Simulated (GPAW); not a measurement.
## Cost against accuracy in the optics of BaO

Aim: to see which settings the spectrum of BaO depends on, and what each costs. The cell comes from an older database entry, whose edges can differ from later determinations, mostly by under a per cent.

Main program and level: GPAW 26.7.0; DFT, PBE, plane-wave PAW (GPAW data sets), scalar-relativistic, RPA, optical limit.

This is a report of a sequence of runs, with most program output left out.

The database entry behind the starting cell differs from later determinations by our own check (about 0.7 % short), so it need not match the best structure at ambient conditions.

### 1. Starting point

It takes space group Fm-3m (No. 225, cubic). Conventional cell: a = 5.500 Å, b = 5.500 Å, c = 5.500 Å, α = 90.00°, β = 90.00°, γ = 90.00°. Ba has 6 O at 2.75 Å nearest. O has 6 Ba at 2.75 Å nearest. Farther neighbours and most contacts between anions are not listed.

### 2. Ground state

The self-consistent density comes first; it also tells whether there is a gap, which decides the occupations and the need for a Drude term.

This step: DFT, PBE, plane-wave PAW (GPAW data sets), scalar-relativistic, ground state (GPAW 26.7.0).

File gs.py:

```python
from ase import Atoms
from ase.dft.bandgap import bandgap
from gpaw import GPAW, PW, FermiDirac

atoms = Atoms(['Ba', 'O'],
              cell=[[0.000000000000, 2.750000000000, 2.750000000000],
                    [2.750000000000, 0.000000000000, 2.750000000000],
                    [2.750000000000, 2.750000000000, 0.000000000000]],
              scaled_positions=[[0.000000000000, 0.000000000000, 0.000000000000],
                                [0.500000000000, 0.500000000000, 0.500000000000]],
              pbc=[True, True, True])
atoms.calc = GPAW(mode=PW(500), xc='PBE', kpts={'size': (7, 7, 7), 'gamma': True},
                  occupations=FermiDirac(0.05), maxiter=150, txt='gs.txt')
print('energy (eV)', atoms.get_potential_energy())
print('Fermi level (eV)', atoms.calc.get_fermi_level())
print('valence electrons', atoms.calc.get_number_of_electrons())
print('gap (eV)', bandgap(atoms.calc, output=None)[0])
print('direct gap (eV)', bandgap(atoms.calc, direct=True, output=None)[0])
atoms.calc.write('gs.gpw')
```

The run is started by

```console
> OMP_NUM_THREADS=1 python gs.py
```

Run time: 5.2 s. Hardware: 1 thread of Arm Neoverse V2, shared host; peak memory 0.13 GiB.

Numbers from this step:

```
energy                 : -11.57 eV
Fermi energy           : 8.429 eV
gap on the k-mesh      : 2.067 eV
direct gap on the mesh : 2.231 eV
electrons              : 16
```

There is a gap, 2.07 eV on this mesh (points off the mesh can give less), so no carriers' term is needed.

### 3. Bands for the response

At the fixed density, many empty bands are solved on the mesh of the response, since the spectrum sums over them.

This step: DFT, PBE, plane-wave PAW (GPAW data sets), scalar-relativistic, bands at fixed density (GPAW 26.7.0).

File nscf.py:

```python
from ase.dft.bandgap import bandgap
from gpaw import GPAW, FermiDirac

calc = GPAW('gs.gpw').fixed_density(kpts={'size': (11, 11, 11), 'gamma': True}, nbands=36, convergence={'bands': 30},
                                    occupations=FermiDirac(0.001), txt='nscf.txt')
print('gap (eV)', bandgap(calc, output=None)[0])
print('direct gap (eV)', bandgap(calc, direct=True, output=None)[0])
print('top band over the Fermi level (eV)', min(calc.get_eigenvalues(kpt=k)[29] for k in range(len(calc.get_ibz_k_points()))) - calc.get_fermi_level())
calc.write('full.gpw', mode='all')
```

The run is started by

```console
> OMP_NUM_THREADS=1 python nscf.py
```

The job ended after 40 s (1 thread; peak memory 0.19 GiB).

This step gave:

| Item | Value |
| --- | --- |
| gap on the k-mesh | 1.979 eV |
| direct gap on the mesh | 2.067 eV |

### 4. Dielectric function, RPA

Local fields let the induced charge screen the field inside the cell, which as a rule lowers ε, most along directions where the density is uneven.

This step: DFT, PBE, plane-wave PAW (GPAW data sets), scalar-relativistic, RPA, optical limit (GPAW 26.7.0).

File df.py:

```python
from gpaw.response.df import DielectricFunction

df = DielectricFunction('full.gpw', frequencies={'type': 'nonlinear', 'domega0': 0.03, 'omega2': 8},
                        ecut=60,
                        eta=0.1,
                        nbands=30,
                        txt='df.txt')
for direction in ['x']:
    df.get_dielectric_function(xc='RPA', direction=direction, filename=f'df_{direction}.csv')
```

The run is started by

```console
> OMP_NUM_THREADS=1 python df.py
```

The job ended after 7.2 s (1 thread; peak memory 0.29 GiB).

This step gave:

- electronic dielectric constant ε∞, mean over x, y and z (by symmetry where fewer were run): 4.067
- main peak of Im epsilon, first axis: 7.597 eV
- centre of weight of the strongest loss peak in the window: 10.96 eV

The Im ε, E ∥ x has structure finer than the step of the table below, so its rows give means over 0.5 eV, whole bins alone (the curve runs from 0 to 21.9 eV). Peaks (eV: height): 6.66: 5.14, 7.61: 6.20, 8.45: 4.75, 21.75: 3.58.

Values under the direct gap are tails of Lorentzian lines. Table of Im ε, E ∥ x by photon energy; means over each step:

```tsv
photon energy (eV)	Im ε, E ∥ x
0.5	0.00886
1.0	0.0203
1.5	0.0423
2.0	0.198
2.5	0.728
3.0	0.816
3.5	0.818
4.0	1.12
4.5	1.49
5.0	1.85
5.5	2.15
6.0	3.14
6.5	4.46
7.0	4.18
7.5	5.45
8.0	5.17
8.5	4.20
9.0	3.59
9.5	2.95
10.0	2.15
10.5	1.34
11.0	0.922
11.5	0.633
12.0	0.995
12.5	1.24
13.0	1.24
13.5	1.24
14.0	1.16
14.5	1.14
15.0	1.45
15.5	1.46
16.0	1.41
16.5	1.41
17.0	1.46
17.5	1.36
18.0	1.21
18.5	1.28
19.0	1.49
19.5	1.49
20.0	1.42
20.5	1.32
21.0	1.52
21.5	2.34
```

### 5. ALDA kernel

ALDA on top of RPA lets exchange and correlation respond too.

This step: DFT, PBE, plane-wave PAW (GPAW data sets), scalar-relativistic, linear-response TDDFT with the ALDA kernel, optical limit (GPAW 26.7.0).

Edit df.py of step 4 so:

```diff
@@ -8,2 +8,2 @@
 for direction in ['x']:
-    df.get_dielectric_function(xc='RPA', direction=direction, filename=f'df_{direction}.csv')
+    df.get_dielectric_function(xc='ALDA', direction=direction, filename=f'df_{direction}.csv')
```

The run is started by

```console
> OMP_NUM_THREADS=1 python df.py
```

Wall time 8.3 s (1 thread); peak memory 0.64 GiB.

This step gave:

```
electronic dielectric constant ε∞, mean over x, y and z (by symmetry where fewer were run) : 4.215
main peak of Im epsilon, first axis                                                        : 7.573 eV
centre of weight of the strongest loss peak in the window                                  : 10.85 eV
```

The Im ε has structure finer than the step of the table below, so its rows give means over 1 eV, whole bins alone (the curve runs from 0 to 21.9 eV). Peaks (eV: height): base run 6.7: 5.14, 7.6: 6.20, 8.5: 4.75, 21.8: 3.58; ALDA kernel 6.7: 5.47, 7.6: 6.13, 8.5: 4.53, 16.6: 2.01, 21.8: 3.83.

The runs together. Table of Im ε by photon energy; means over each step:

```tsv
photon energy (eV)	base run	ALDA kernel
1	0.0214	0.0232
2	0.246	0.268
3	0.858	0.943
4	1.04	1.17
5	1.88	2.11
6	3.18	3.56
7	4.49	4.68
8	5.17	4.97
9	3.63	3.51
10	2.12	2.04
11	0.914	0.874
12	1.00	1.03
13	1.21	1.29
14	1.15	1.37
15	1.40	1.75
16	1.38	1.62
17	1.48	1.65
18	1.24	1.30
19	1.45	1.61
20	1.41	1.51
21	1.57	1.90
```

ε∞ goes from 4.07 to 4.22, the main peak goes from 7.60 to 7.57 eV and the centre of weight of the strongest loss peak goes from 11.0 to 10.8 eV, at about the same cost with the bands' step included (this step alone took 8.3 s, against 7.2 s).

### 6. Results

| Quantity | Value |
| --- | --- |
| electronic dielectric constant ε∞, mean over x, y and z (by symmetry where fewer were run) (RPA) | 4.07 |
| main peak of Im epsilon, first axis | 7.60 eV |
| centre of weight of the strongest loss peak in the window, first axis | 11.0 eV |

ε∞ moves in “ALDA kernel” (+4 %). On the mesh the gap is 1.98 eV and the least direct gap 2.07 eV, so on this mesh the band edges lie at different points. In the base spectrum excitons and phonon-assisted transitions are missing; PBE gaps are as a rule too small, which pulls the onset down and ε∞ up. Spin-orbit coupling is left out although heavy atoms are present. The sum runs over mesh points, so small or evenly spaced maxima can still be ripples of the mesh. In this version of GPAW the matrix elements of the optical limit are incomplete, which can lower ε − 1 by up to a tenth where first-row anions or d states rule, and shift it by more in d metals.

[Machine, clock and banner lines and Python warnings are left out of the logs.]

[Logs are printed without paths, hosts, clocks, repeated set-up lines and the standing remarks that a program may print on its own settings, such as how far it seeks lower states.]

[Hosts, paths, dates, database ids (printed as entryN), source tags and the programs' standing remarks are cut or masked in the printed files.]
